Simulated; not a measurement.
# Bands by layer and vacuum level of monolayer Ti2PTe2, part 2 of 4

How far below the vacuum do the levels of monolayer Ti2PTe2 lie, and where along the normal do they sit?

DFT, r2SCAN, plane-wave PAW, default files, scalar-relativistic (the session's first sound run).

So far. Step 2 (The crystal that the slab is cut from): At the Fermi level the DOS is 1.99 states/eV a cell, and on the broadened curves Ti 3d holds 72 % of the total there.

### Step 3. Relaxation

System of this step: Ti2Te2P. The cell holds 5 atoms: 2 Te, 2 Ti and 1 P. Cell: a = 3.650 Å, b = 3.650 Å, c = 21.270 Å, α = 90.0°, β = 90.0°, γ = 120.0°. It derives from Ti2Te2P. How the cell was made: sheets cut from a layered crystal; 1 sheet. Regions: L1, 1 atom (1 Te); L2, 1 atom (1 Ti); L3, 1 atom (1 P); in, 1 atom (1 Ti); rest, 1 atom (1 Te). Vacuum lies along c.

The cut or typed positions aren't at rest, and spectra shift with geometry, so the relaxation comes first. A dispersion term is on.

input.yaml

```yaml
crystal:
  lattice:
    - [3.650358863, 0.0, 0.0]
    - [-1.825179431, 3.161303508, 0.0]
    - [0.0, 0.0, 21.269815743]
  atoms:
    - { symbol: Te, position: [0.333333333, 0.666666667, 0.647387637] }
    - { symbol: Ti, position: [0.0, 0.0, 0.562422044] }
    - { symbol: P, position: [0.666666667, 0.333333333, 0.5] }
    - { symbol: Ti, position: [0.333333333, 0.666666667, 0.437577956] }
    - { symbol: Te, position: [0.0, 0.0, 0.352612363] }
kpoints:
  mp_grid: { grid: [12, 12, 1] }
scf:
  occupations: { method: fermi_dirac, width: 0.05 }
  n_extra_bands: 8
hamiltonian:
  xc: r2scan
  pseudopotentials: { kind: paw }
  dispersion: d3bj
output:
  forces: true
  write_potential: true
  volumetric_format: []
relax:
  f_tol: 0.03
  max_steps: 45
```

Launch:

```
dft run input.yaml --threads 4 --pin off --max-ram 12288MiB --backend cpu --events-out ev --progress --plain --runs-dir out
```

Numbers of over 12 decimals in the logs are rounded to 6 here.

What it wrote:

```text
Warning: the engine holds no damping parameters fitted to this dispersion correction and functional, so the run takes those fitted to r2scan beside the three-body term, which d3bj leaves out (hamiltonian.dispersion, under Limitations)
[...]
Crystal: 5 atoms, lattice volume = 245.451 Å³
Basis set: ecut = 500 eV, 6305 PW (Γ), exchange–correlation on 108×108×640 points (64 copies of the dense FFT grid, shifted against one another)
Bands: 39, of which v1, the nominal top of the filled ones, is band 31 counted from 1 (30 counted from 0)
Symmetry: 12 space group operations
[...]
k-points: 19 of 144
[...]
SCF iter   1: F=—  HF=-19763.572005 eV  |F-HF|=—  |Δ(HF+E_count)|=         —  Δρ=1.13e-2  dr2=8.96e-1  dr2_τ=3.51e-2  ethr=1.77e-3  ⟨swp⟩=9.4  Hψ=3599  notcnv=0
[...]
SCF iter   6: F=-19763.605604 eV  HF=-19763.605609 eV  |F-HF|=5.31e-6  |Δ(HF+E_count)|=   3.21e-6  Δρ=3.62e-5  dr2=8.44e-6  dr2_τ=1.22e-7  ethr=3.69e-8  ⟨swp⟩=12.3  Hψ=6659  notcnv=0
SCF 1 converged in 6 iterations: F = -19763.605604 eV  dr2 = 8.44e-6
[...]
relax step   1: F+E_penalty+E_count = -19763.60560405 eV  Δ(F+E_penalty+E_count) = +0.000e0 eV  max|allowed force component| = 7.599e-2 eV/Å  Δτ_max = 0.0000 Å  (6 SCF iters, dr2 threshold 2.25e-5 eV, accepted)
[...]
iter 1 solved again at ethr=2.01e-5 eV; its pass at ethr=3.10e-3 eV (dr2=1.23e-2 eV) is discarded
[...]
SCF iter   7: F=-19763.605878 eV  HF=-19763.605878 eV  |F-HF|=3.62e-9  |Δ(HF+E_count)|=   4.76e-8  Δρ=2.09e-6  dr2=1.08e-8  dr2_τ=6.23e-10  ethr=1.64e-10  ⟨swp⟩=10.2  Hψ=4777  notcnv=0
SCF 2 converged in 7 iterations: F = -19763.605878 eV  dr2 = 1.08e-8
relax step   2: F+E_penalty+E_count = -19763.60587809 eV  Δ(F+E_penalty+E_count) = -2.740e-4 eV  max|allowed force component| = 9.709e-2 eV/Å  Δτ_max = 0.0313 Å  (7 SCF iters, accepted)
SCF iter   1: F=—  HF=-19763.602577 eV  |F-HF|=—  |Δ(HF+E_count)|=         —  Δρ=6.53e-4  dr2=1.92e-3  dr2_τ=9.49e-3  ethr=4.43e-5  ⟨swp⟩=2.4  Hψ=1401  notcnv=0  defer=27
[...]
SCF iter   7: F=-19763.607278 eV  HF=-19763.607278 eV  |F-HF|=3.60e-10  |Δ(HF+E_count)|=   2.81e-9  Δρ=1.07e-6  dr2=3.23e-9  dr2_τ=1.95e-10  ethr=1.64e-10  ⟨swp⟩=10.0  Hψ=4466  notcnv=0
SCF 3 converged in 7 iterations: F = -19763.607278 eV  dr2 = 3.23e-9
relax step   3: F+E_penalty+E_count = -19763.60727780 eV  Δ(F+E_penalty+E_count) = -1.400e-3 eV  max|allowed force component| = 1.193e-2 eV/Å  Δτ_max = 0.0156 Å  (7 SCF iters, accepted)
NSCF: frozen V_eff on 19 k-points
the band table was solved once a step of the walk had ended and its energy, with any forces and stress, was formed, with the checks that follow a solve (3673 applications of the Hamiltonian). They found nothing against the state; the energy, forces and stress were not computed again (output.eigenvalues in the input reference)
[...]
SCF iter   2: F=-19763.607278 eV  HF=-19763.607278 eV  |F-HF|=2.20e-9  |Δ(HF+E_count)|=   2.06e-9  Δρ=8.82e-7  dr2=2.75e-9  dr2_τ=1.10e-10  ethr=5.30e-12  ⟨swp⟩=9.0  Hψ=4313  notcnv=0
SCF 4 converged in 2 iterations: F = -19763.607278 eV  dr2 = 2.75e-9
[...]
WARN: The output density's exchange-correlation potential varies sharply where the density is thin. Do not read a vacuum level from v_tot or v_xc, or from such a field of the output density. On a cell that repeats whose density bears no net charge and no dipole along the vacuum's axis use v_es (v_loc + v_h of the components); under efield.dipole_correction with no amplitude use v_es + v_field, which holds any externa [...]
SCF converged after 2 iterations
Free energy (F): -19763.607278 eV
[...]
Internal energy: -19763.590173 eV  (E = F + TS)
E sigma→0 (E₀):  -19763.598726 eV
Entropy (-TS):   -0.017105 eV (-3.421 meV/atom)
Fermi energy:    2.148195 eV
[...]
--- Forces (eV/Å), atoms counted from 1 ---
  atom   1  Te    -0.00000000     0.00000000     0.00664696
  atom   2  Ti    -0.00000000     0.00000000    -0.01193854
  atom   3  P      0.00000000     0.00000000     0.00000000
  atom   4  Ti     0.00000000    -0.00000000     0.01193854
  atom   5  Te     0.00000000     0.00000000    -0.00664696
  max |Σ_I F_I| component: 2.72e-17 eV/Å
--- Band table (eV; the first three rows and the last of 19) ---
  k-point 0: bands = [... 27 lower, 1.3021, 2.0251, 2.0251, 2.4831, 3.2336, 3.2336, 3.5365, 3.5365, ... 4 higher]
  k-point 1: bands = [... 27 lower, 1.3820, 1.7655, 1.8904, 2.3563, 3.1573, 3.1924, 3.4706, 3.7117, ... 4 higher]
  k-point 2: bands = [... 27 lower, 1.2329, 1.2842, 1.6927, 2.0258, 3.0158, 3.2083, 3.5338, 4.0399, ... 4 higher]
  k-point 18: bands = [... 27 lower, -0.5967, -0.0342, -0.0342, 3.1121, 3.1629, 3.1629, 3.8894, 3.8894, ... 4 higher]
--- Relaxed structure (3 steps of the walk, 3 accepted, 0 SCFs on fresh bases) ---
  F+E_penalty+E_count = -19763.60727780 eV   max|allowed force component| = 1.193e-2 eV/Å
  atoms:
    - { symbol: Te, position: [0.333333, 0.666667, 0.646652] }
    - { symbol: Ti, position: [1.6536602364273722e-17, -1.75102370806672e-17, 0.561881] }
    - { symbol: P, position: [0.666667, 0.333333, 0.5] }
    - { symbol: Ti, position: [0.333333, 0.666667, 0.438119] }
    - { symbol: Te, position: [1.6811923286935466e-17, -1.7234916157980316e-17, 0.353348] }
```

Elapsed: 23 s, on 4 threads of Arm Neoverse V2, shared host; peak memory 1.2 GiB; 88 s of CPU time.

The steps of the relaxation:

```
step  energy less that of the first step (eV)  largest force component (eV/Å)
   1                                   0.0000                          0.0760
   2                                  -0.0003                          0.0971
   3                                  -0.0017                          0.0119
```

The run keeps the 12 symmetry operations that it works with, so distortions that break them were not tested.

The atoms that moved most (Å):

```
atom     dx     dy      dz  length
 Te5  0.000  0.000   0.016   0.016
 Te1  0.000  0.000  -0.016   0.016
 Ti4  0.000  0.000   0.012   0.012
 Ti2  0.000  0.000  -0.012   0.012
```

Final coordinates:

```xyz
5
Lattice="3.6504 0.0000 0.0000 -1.8252 3.1613 0.0000 0.0000 0.0000 21.2698" Properties=species:S:1:pos:R:3
Te    0.0000    2.1075   13.7542
Ti    0.0000    0.0000   11.9511
P     1.8252    1.0538   10.6349
Ti    0.0000    2.1075    9.3187
Te    0.0000    0.0000    7.5156
```

Numbers from this step:

```
free energy               : -19763.6073 eV
energy at zero smearing   : -19763.5987 eV
smearing term TS          : 0.01710 eV
Fermi energy              : 2.148 eV
work function, upper face : 5.035 eV
work function, lower face : 5.035 eV
```

The relaxation ends 0.3 meV an atom lower, with a largest force component of 0.012 eV/Å.

### Step 4. Layer-resolved bands, DOS and potential

The main run: bands along the zone's path, the projected DOS and the planar potential.

input.yaml

```yaml
crystal:
  lattice:
    - [3.6503588628, -3.0e-10, 0.0]
    - [-1.8251794312, 3.1613035083, 0.0]
    - [0.0, 0.0, 21.269815743]
  atoms:
    - { symbol: Te, position: [0.3333333333, 0.6666666667, 0.6466522337] }
    - { symbol: Ti, position: [0.0, 0.0, 0.5618806496] }
    - { symbol: P, position: [0.6666666667, 0.3333333333, 0.5] }
    - { symbol: Ti, position: [0.3333333333, 0.6666666667, 0.4381193504] }
    - { symbol: Te, position: [0.0, 0.0, 0.3533477663] }
kpoints:
  mp_grid: { grid: [12, 12, 1] }
scf:
  occupations: { method: fermi_dirac, width: 0.05 }
  n_extra_bands: 8
hamiltonian:
  xc: r2scan
  pseudopotentials: { kind: paw }
output:
  forces: true
  write_potential: true
  volumetric_format: []
  efg: { contact_densities: true }
  dos:
    projected: true
    de: 0.05
    e_range: [-30, 12]
    method: { smearing: { sigma: 0.15, scheme: gaussian } }
  eigenstates:
    kpoints:
      - [0.33333333, 0.33333333, 0.0]
      - [0.31666667, 0.31666667, 0.0]
      - [0.3, 0.3, 0.0]
      - [0.28333333, 0.28333333, 0.0]
      - [0.26666667, 0.26666667, 0.0]
      - [0.25, 0.25, 0.0]
      # [... 40 more points ...]
      - [0.36666667, 0.26666667, 0.0]
      - [0.35, 0.3, 0.0]
    e_range: [-8.0, 4.0]
    unfold:
      supercell_matrix: [[1, 0, 0], [0, 1, 0], [0, 0, 1]]
      layers:
        axis: 3
        edges: [0.165287, 0.442416, 0.442516, 0.557484, 0.557584, 0.834712]
```

What it wrote:

```text
[...]
Crystal: 5 atoms, lattice volume = 245.451 Å³
Basis set: ecut = 500 eV, 6305 PW (Γ), exchange–correlation on 108×108×640 points (64 copies of the dense FFT grid, shifted against one another)
Bands: 39, of which v1, the nominal top of the filled ones, is band 31 counted from 1 (30 counted from 0)
Symmetry: 12 space group operations
[...]
k-points: 19 of 144
[...]
SCF iter   1: F=—  HF=-19762.641574 eV  |F-HF|=—  |Δ(HF+E_count)|=         —  Δρ=1.12e-2  dr2=8.71e-1  dr2_τ=3.51e-2  ethr=1.77e-3  ⟨swp⟩=9.4  Hψ=3608  notcnv=0
[...]
SCF iter   8: F=-19762.678635 eV  HF=-19762.678635 eV  |F-HF|=4.03e-8  |Δ(HF+E_count)|=   1.57e-7  Δρ=2.78e-6  dr2=2.37e-8  dr2_τ=4.07e-10  ethr=1.64e-10  ⟨swp⟩=17.4  Hψ=5791  notcnv=0
SCF 1 converged in 8 iterations: F = -19762.678635 eV  dr2 = 2.37e-8
[...]
SCF converged after 8 iterations
Free energy (F): -19762.678635 eV
[...]
Internal energy: -19762.661530 eV  (E = F + TS)
E sigma→0 (E₀):  -19762.670083 eV
Entropy (-TS):   -0.017105 eV (-3.421 meV/atom)
Fermi energy:    2.148215 eV
[...]
--- Forces (eV/Å), atoms counted from 1 ---
  atom   1  Te     0.00000000     0.00000000     0.07036493
  atom   2  Ti     0.00000000     0.00000000     0.01734266
  atom   3  P     -0.00000000     0.00000000     0.00000000
  atom   4  Ti    -0.00000000    -0.00000000    -0.01734266
  atom   5  Te    -0.00000000    -0.00000000    -0.07036493
  max |Σ_I F_I| component: 1.73e-18 eV/Å
[...]
atom   1  Te V_zz =   -17.076846   η = 0.0000   by run symmetry: allowed
            electrostatic potential = -8640.148199 V   contact ρ = 1467827.246532 e/Å³
  atom   2  Ti V_zz =    -1.548216   η = 0.0000   by run symmetry: allowed
            electrostatic potential = -2518.666100 V   contact ρ = 56719.234701 e/Å³
  atom   3  P  V_zz =    -0.480957   η = 0.0000   by run symmetry: allowed
            electrostatic potential = -1488.394827 V   contact ρ = 15993.105813 e/Å³
  atom   4  Ti V_zz =    -1.548216   η = 0.0000   by run symmetry: allowed
            electrostatic potential = -2518.666100 V   contact ρ = 56719.234701 e/Å³
  atom   5  Te V_zz =   -17.076846   η = 0.0000   by run symmetry: allowed
            electrostatic potential = -8640.148199 V   contact ρ = 1467827.246532 e/Å³
--- Band table (eV; the first three rows and the last of 19) ---
  k-point 0: bands = [... 27 lower, 1.3021, 2.0251, 2.0251, 2.4832, 3.2336, 3.2336, 3.5365, 3.5365, ... 4 higher]
  k-point 1: bands = [... 27 lower, 1.3820, 1.7655, 1.8904, 2.3563, 3.1573, 3.1925, 3.4706, 3.7117, ... 4 higher]
  k-point 2: bands = [... 27 lower, 1.2329, 1.2842, 1.6927, 2.0258, 3.0158, 3.2083, 3.5338, 4.0399, ... 4 higher]
  k-point 18: bands = [... 27 lower, -0.5966, -0.0341, -0.0341, 3.1121, 3.1629, 3.1629, 3.8894, 3.8894, ... 4 higher]
```

The job ended after 16 s (4 threads; peak memory 1.2 GiB; 60 s of CPU time).

Numbers from this step:

```
free energy                                    : -19762.6786 eV
energy at zero smearing                        : -19762.6701 eV
share of occupied states in no projected shell : 0.013 of the occupied states in the window
DOS at the Fermi level                         : 2.071 states/eV/cell
```

A(k,E), total over k along the path and E. Zero: Fermi level.

Values in eV⁻¹, 12 rows by 16 columns, each cell a mean:
```
2.66 2.78 2.85 2.62 2.99 3.04 2.29 2.72 3.22 2.78 2.61 2.53 2.69 2.66 2.79 2.84
3.51 3.18 2.92 3.03 2.94 3.31 3.81 3.61 3.01 3.01 3.49 3.82 3.69 3.78 3.87 3.75
1.63 2.07 2.12 2.09 2.00 1.95 1.84 1.83 1.48 1.18 0.68 0.33 0.27 0.30 0.95 1.38
0.13 0.16 0.25 0.42 1.41 2.93 2.89 3.09 2.73 2.14 1.43 0.76 0.70 1.09 0.47 0.14
0.17 0.21 0.58 2.60 2.93 2.14 2.48 2.22 2.47 2.34 2.49 2.71 2.71 1.43 0.24 0.17
2.16 2.54 3.62 1.97 2.09 1.06 0.29 0.57 1.73 1.74 1.63 1.79 1.36 2.23 2.86 2.17
2.66 2.76 1.39 2.41 1.68 2.00 2.82 2.39 1.68 2.51 1.88 1.88 2.70 2.23 2.43 2.66
2.04 2.02 2.41 0.98 0.96 1.05 0.41 0.79 1.11 0.54 1.70 1.29 0.55 1.02 1.38 1.98
2.40 1.70 1.80 1.96 1.21 0.26 0.14 0.17 0.66 1.82 1.65 1.70 2.04 2.05 2.08 2.37
0.68 0.87 0.31 0.12 0.28 0.91 1.00 0.98 0.60 0.14 0.48 1.04 0.87 0.98 1.08 0.74
0.06 0.06 0.05 0.04 0.04 0.05 0.06 0.05 0.04 0.04 0.05 0.12 0.37 0.24 0.10 0.07
0.03 0.03 0.03 0.02 0.02 0.02 0.02 0.02 0.02 0.02 0.02 0.03 0.04 0.04 0.03 0.03
```
Columns: k along the path (Å⁻¹) from 0 to 2.71; rows upwards: E (eV) from -7.7 to 2.65.

A(k,E), top over k along the path and E. Zero: Fermi level.

Ten even steps from '0' (0.01 eV⁻¹) to '9' (1.77 eV⁻¹), each cell a mean:
```
344421224676467653333333322353
654568777532223567765555667556
568776665456665445567888899864
752111123577877655444322112357
124554333212221111100000000121
000012333334443310000000002100
000000001464345555411000220000
000000158977777976577776300000
000003875213332134544445730000
123489433230002323134444486321
766984456310000265443321138877
347511442233333224410134444643
775347521124442112552333322477
532353000120001100045100011135
444322111000000011013410011344
123311320000000002322467776432
111100002210001221011001100011
000000000011221000000110011100
000000000000000000000011100000
000000000000000000000000000000
000000000000000000000000000000
000000000000000000000000000000
```
Columns: k along the path (Å⁻¹) from 0 to 2.71; rows upwards: E (eV) from -7.7 to 2.65.

A(k,E), middle over k along the path and E. Zero: Fermi level.

Values in eV⁻¹, 12 rows by 16 columns, each cell a mean:
```
1.01 1.16 1.20 1.01 1.02 0.96 0.73 0.85 1.07 0.95 0.96 0.99 1.07 1.08 1.14 1.09
1.37 1.21 1.09 1.13 1.12 1.13 1.16 1.16 1.09 1.15 1.33 1.47 1.42 1.46 1.50 1.47
0.67 0.84 0.85 0.82 0.75 0.70 0.71 0.67 0.53 0.44 0.26 0.12 0.10 0.11 0.38 0.57
0.05 0.06 0.09 0.14 0.41 1.02 1.27 1.22 0.90 0.69 0.40 0.19 0.18 0.38 0.18 0.05
0.04 0.05 0.10 0.48 0.66 0.58 0.68 0.61 0.61 0.53 0.61 0.64 0.60 0.23 0.05 0.04
0.37 0.45 0.59 0.36 0.48 0.30 0.10 0.18 0.44 0.33 0.36 0.39 0.26 0.35 0.43 0.37
0.64 0.57 0.34 0.72 0.86 1.00 1.35 1.16 0.89 0.99 0.86 1.01 1.32 0.92 0.63 0.64
0.33 0.71 1.00 0.56 0.58 0.57 0.21 0.41 0.64 0.29 0.37 0.40 0.30 0.68 0.70 0.33
1.36 0.81 1.03 1.17 0.62 0.12 0.06 0.08 0.32 1.03 0.92 0.45 0.45 0.47 0.70 1.31
0.48 0.65 0.22 0.06 0.13 0.40 0.43 0.43 0.27 0.07 0.33 0.68 0.50 0.59 0.71 0.52
0.03 0.03 0.02 0.02 0.02 0.02 0.02 0.02 0.02 0.02 0.02 0.07 0.22 0.14 0.05 0.03
0.01 0.01 0.01 0.01 0.01 0.01 0.01 0.01 0.01 0.01 0.01 0.01 0.02 0.02 0.01 0.01
```
Columns: k along the path (Å⁻¹) from 0 to 2.71; rows upwards: E (eV) from -7.7 to 2.65.

Peaks of A(k,E) at the labelled points: for each region the eleven nearest the zero at most, each over 6 % of that point's highest, and the highest may be left out; weight and spread sum the levels within three half widths or 0.3 eV, so near peaks share levels. Peaks of the spectral function, the first 40 of 87 rows:

```
point  weight on  E (eV)  A (1/eV)  weight near the peak  rms spread of levels (eV)
    K      total      -5     6.475                     2                          0
    K      total   -4.34     3.532                     1                          0
    K      total   -3.86     3.659                     1                          0
    K      total   -3.38     6.648                     2                          0
    K      total   -2.74     3.593                     1                          0
    K      total   -2.18     6.549                     2                          0
    K      total       1     9.239                     3                      0.024
    K      total    1.74     7.019                     3                      0.127
    K      total       2     4.251                     3                      0.127
    K      total    2.52     3.717                     1                          0
    K        top      -5     0.793                 0.233                          0
    K        top   -4.34     1.271                 0.365                          0
    K        top   -3.86     1.657                 0.465                          0
    K        top   -3.38       2.9                 0.879                          0
    K        top   -2.74     1.025                 0.268                          0
    K        top   -2.18      2.77                 0.852                          0
    K        top       1     2.669                 0.867                      0.024
    K        top    1.74     2.228                 0.952                      0.127
    K        top       2     1.336                 0.952                      0.127
    K        top    2.52     1.167                 0.319                          0
    K     middle      -5     4.887                 1.533                          0
    K     middle   -4.36      0.99                  0.27                          0
    K     middle   -3.86     0.345                 0.071                          0
    K     middle   -3.38     0.847                 0.241                          0
    K     middle   -2.74     1.541                 0.464                          0
    K     middle   -2.18     1.005                 0.295                          0
    K     middle       1     3.885                 1.261                      0.023
    K     middle    1.74     2.548                  1.09                      0.128
    K     middle       2     1.573                  1.09                      0.128
    K     middle    2.52     1.377                 0.361                          0
    Γ      total   -5.48     3.204                     1                          0
    Γ      total   -3.12     7.708                     3                      0.059
    Γ      total   -1.24      3.68                     1                          0
    Γ      total   -0.84     6.728                     2                          0
    Γ      total   -0.12     6.747                     2                          0
    Γ      total    0.34     3.716                     1                          0
    Γ      total    1.08     7.134                     2                          0
    Γ      total    1.38     7.149                     4                      0.151
    Γ      total    2.14     3.554                     1                          0
    Γ        top   -5.48     0.905                 0.282                          0
```

(Part 2 of 4 ends here.)

[Logs are printed without paths, hosts, clocks, repeated set-up lines and the standing remarks that a program may print on its own settings, such as how far it seeks lower states.]

[Hosts, paths, dates, database ids (printed as entryN), source tags and the programs' standing remarks are cut or masked in the printed files.]

[Maps of the electrostatic potential energy from the program leave out the sawtooth potential of an applied field or a dipole correction, so their vacuum need not be flat; work functions include it.]
